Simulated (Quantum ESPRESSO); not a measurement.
# BP: the gap against the share of exact exchange, part 3 of 3

How does the gap of BP depend on the share of exact exchange in a hybrid functional?

Quantum ESPRESSO 7.5; DFT PBE, scalar-relativistic, plane waves, PseudoDojo norm-conserving pseudopotentials, table sr-pbe-0.4.1-standard (the session's first sound run).

So far. Step 7 (Hybrid run, α = 0.2): At α = 0.2 the gap is 1.985 eV, +164 meV from α = 0.15.

## 8. Hybrid run, α = 0.25

Level of this step: DFT HSE-type hybrid, scalar-relativistic, plane waves, PseudoDojo norm-conserving pseudopotentials, table sr-pbe-0.4.1-standard (Quantum ESPRESSO).

Against step 7, at the same geometry, the exact exchange changes.

scf.in

```
&control
   calculation = 'scf'
   prefix = 'x'
   outdir = './tmp'
   pseudo_dir = './pseudo'
   tprnfor = .false.
   tstress = .false.
/
&system
   ibrav = 0
   nat = 2
   ntyp = 2
   ecutwfc = 76.0
   input_dft = 'hse'
   occupations = 'fixed'
   nbnd = 6
   nqx1 = 3
   nqx2 = 3
   nqx3 = 3
   ecutfock = 114
   exx_fraction = 0.25
/
&electrons
   conv_thr = 1.0d-08
   mixing_beta = 0.7
   electron_maxstep = 100
/
ATOMIC_SPECIES
 B      10.8100  B.upf
 P      30.9738  P.upf
CELL_PARAMETERS angstrom
     0.000000000    2.269000000    2.269000000
     2.269000000    0.000000000    2.269000000
     2.269000000    2.269000000    0.000000000
ATOMIC_POSITIONS crystal
 B      0.000000000   0.000000000   0.000000000
 P      0.750000000   0.750000000   0.750000000
K_POINTS automatic
 6 6 6 0 0 0
```

Started as:

```sh
$ OMP_NUM_THREADS=1 mpirun -n 8 pw.x -nk 8 -in scf.in > scf.out
```

The log of the run:

```text
[banner, memory and clock lines left out]
Program PWSCF v.7.5

     IMPORTANT: XC functional enforced from input :
     Exchange-correlation= HSE
                           (   1   4  12   4   0   0   0)
     EXX-fraction              =        0.25
     Any further DFT definition will be discarded
     Please, verify this is what you really want

     EXX fraction changed:   0.25
     Message from routine setup :
     BEWARE: nonlinear core correction is not consistent with hybrid XC
[...]
convergence has been achieved in   1 iterations

     Using ACE for calculation of exact exchange
     ACE projected onto     6 (nbndproj) and applied to     6 (nbnd) bands
     BEWARE: negative dexx:  -0.663E-08

!!   total energy              =     -19.59573490 Ry
     Harris-Foulkes estimate   =     -19.59573490 Ry
     est. exchange err (dexx)  =          6.6E-09 Ry
     - averaged Fock potential =       2.04720506 Ry
     + Fock energy (ACE)       =      -1.02360290 Ry

     EXX self-consistency reached

     XML data file, charge density, pseudopotentials, collected wavefunctions
```

Elapsed: 9.6 s, on 8 MPI ranks of AMD EPYC 7B13 (Zen 3), shared host; peak memory 0.3 GiB; 74 s of CPU time.

At α = 0.25 the gap is 2.152 eV, +167 meV from α = 0.2.

## 9. Hybrid run, α = 0.3

The geometry of step 8 again, with the exact exchange changed.

Changes to scf.in since step 8:

```diff
@@ -20,3 +20,3 @@
    ecutfock = 114
-   exx_fraction = 0.25
+   exx_fraction = 0.3
 /
```

The log of the run:

```text
[banner, memory and clock lines left out]
Program PWSCF v.7.5

     IMPORTANT: XC functional enforced from input :
     Exchange-correlation= HSE
                           (   1   4  12   4   0   0   0)
     EXX-fraction              =        0.25
     Any further DFT definition will be discarded
     Please, verify this is what you really want

     EXX fraction changed:   0.30
     Message from routine setup :
     BEWARE: nonlinear core correction is not consistent with hybrid XC
[...]
convergence has been achieved in   1 iterations

     Using ACE for calculation of exact exchange
     ACE projected onto     6 (nbndproj) and applied to     6 (nbnd) bands
     BEWARE: negative dexx:  -0.376E-08

!!   total energy              =     -19.55686586 Ry
     Harris-Foulkes estimate   =     -19.55686586 Ry
     est. exchange err (dexx)  =          3.8E-09 Ry
     - averaged Fock potential =       2.45807530 Ry
     + Fock energy (ACE)       =      -1.22903826 Ry

     EXX self-consistency reached

     XML data file, charge density, pseudopotentials, collected wavefunctions
```

Run time: 10 s. Hardware: 8 MPI ranks; peak memory 0.3 GiB; 80 s of CPU time.

At α = 0.3 the gap is 2.322 eV, +170 meV from α = 0.25.

## 10. Hybrid run, α = 0.35

Against step 9, at the same geometry, the exact exchange changes.

Changes to scf.in since step 9:

```diff
@@ -20,3 +20,3 @@
    ecutfock = 114
-   exx_fraction = 0.3
+   exx_fraction = 0.35
 /
```

The log of the run:

```text
[banner, memory and clock lines left out]
Program PWSCF v.7.5

     IMPORTANT: XC functional enforced from input :
     Exchange-correlation= HSE
                           (   1   4  12   4   0   0   0)
     EXX-fraction              =        0.25
     Any further DFT definition will be discarded
     Please, verify this is what you really want

     EXX fraction changed:   0.35
     Message from routine setup :
     BEWARE: nonlinear core correction is not consistent with hybrid XC
[...]
convergence has been achieved in   1 iterations

     Using ACE for calculation of exact exchange
     ACE projected onto     6 (nbndproj) and applied to     6 (nbnd) bands
     BEWARE: negative dexx:  -0.774E-08

!!   total energy              =     -19.51815038 Ry
     Harris-Foulkes estimate   =     -19.51815038 Ry
     est. exchange err (dexx)  =          7.7E-09 Ry
     - averaged Fock potential =       2.86940799 Ry
     + Fock energy (ACE)       =      -1.43470471 Ry

     EXX self-consistency reached

     XML data file, charge density, pseudopotentials, collected wavefunctions
```

Run time: 10 s. Hardware: 8 MPI ranks; peak memory 0.3 GiB; 81 s of CPU time.

At α = 0.35 the gap is 2.494 eV, +172 meV from α = 0.3.

## 11. Hybrid run, α = 0.4

Against step 10, at the same geometry, the exact exchange changes.

Changes to scf.in since step 10:

```diff
@@ -20,3 +20,3 @@
    ecutfock = 114
-   exx_fraction = 0.35
+   exx_fraction = 0.4
 /
```

The log of the run:

```text
[banner, memory and clock lines left out]
Program PWSCF v.7.5

     IMPORTANT: XC functional enforced from input :
     Exchange-correlation= HSE
                           (   1   4  12   4   0   0   0)
     EXX-fraction              =        0.25
     Any further DFT definition will be discarded
     Please, verify this is what you really want

     EXX fraction changed:   0.40
     Message from routine setup :
     BEWARE: nonlinear core correction is not consistent with hybrid XC
[...]
convergence has been achieved in   1 iterations

     Using ACE for calculation of exact exchange
     ACE projected onto     6 (nbndproj) and applied to     6 (nbnd) bands
     BEWARE: negative dexx:  -0.504E-08

!!   total energy              =     -19.47958569 Ry
     Harris-Foulkes estimate   =     -19.47958569 Ry
     est. exchange err (dexx)  =          5.0E-09 Ry
     - averaged Fock potential =       3.28120296 Ry
     + Fock energy (ACE)       =      -1.64060217 Ry

     EXX self-consistency reached

     XML data file, charge density, pseudopotentials, collected wavefunctions
```

The job ended after 11 s (8 MPI ranks; peak memory 0.3 GiB; 90 s of CPU time).

At α = 0.4 the gap is 2.669 eV, +175 meV from α = 0.35.

## 12. Hybrid run, α = 0.45

The geometry of step 11 again, with the exact exchange changed.

Changes to scf.in since step 11:

```diff
@@ -20,3 +20,3 @@
    ecutfock = 114
-   exx_fraction = 0.4
+   exx_fraction = 0.45
 /
```

The log of the run:

```text
[banner, memory and clock lines left out]
Program PWSCF v.7.5

     IMPORTANT: XC functional enforced from input :
     Exchange-correlation= HSE
                           (   1   4  12   4   0   0   0)
     EXX-fraction              =        0.25
     Any further DFT definition will be discarded
     Please, verify this is what you really want

     EXX fraction changed:   0.45
     Message from routine setup :
     BEWARE: nonlinear core correction is not consistent with hybrid XC
[...]
convergence has been achieved in   1 iterations

     Using ACE for calculation of exact exchange
     ACE projected onto     6 (nbndproj) and applied to     6 (nbnd) bands
     BEWARE: negative dexx:  -0.966E-08

!!   total energy              =     -19.44116915 Ry
     Harris-Foulkes estimate   =     -19.44116915 Ry
     est. exchange err (dexx)  =          9.7E-09 Ry
     - averaged Fock potential =       3.69345101 Ry
     + Fock energy (ACE)       =      -1.84672681 Ry

     EXX self-consistency reached

     XML data file, charge density, pseudopotentials, collected wavefunctions
```

The job ended after 12 s (8 MPI ranks; peak memory 0.3 GiB; 94 s of CPU time).

At α = 0.45 the gap is 2.847 eV, +178 meV from α = 0.4.

## 13. Results

| Item | Value |
| --- | --- |
| α = 0.01 | gap 1.376 eV |
| α = 0.05 | gap 1.501 eV |
| α = 0.1 | gap 1.659 eV |
| α = 0.15 | gap 1.821 eV |
| α = 0.2 | gap 1.985 eV |
| α = 0.25 | gap 2.152 eV |
| α = 0.3 | gap 2.322 eV |
| α = 0.35 | gap 2.494 eV |
| α = 0.4 | gap 2.669 eV |
| α = 0.45 | gap 2.847 eV |

In words: The gap grows almost linearly with the share α of exact exchange: E_g = 1.33 eV + 3.34 eV · α, with a largest miss of 16 meV. The exchange is screened beyond 1/ω with ω = 0.106 per bohr, so only its short-range part is mixed in. The gap is read on the 6×6×6 mesh, with exchange summed on 3×3×3 points; an extremum off the mesh would lower it, and a coarse exchange sum shifts gap and slope. Total energies of these runs are not comparable with the semilocal one. The pseudopotentials and their core corrections were made with PBE.

[Launcher and loader lines and one remark on files are left out of these logs.]

[Logs are printed without paths, hosts, clocks, repeated set-up lines and the standing remarks that a program may print on its own settings, such as how far it seeks lower states.]

[Hosts, paths, dates, database ids (printed as entryN), source tags and the programs' standing remarks are cut or masked in the printed files.]
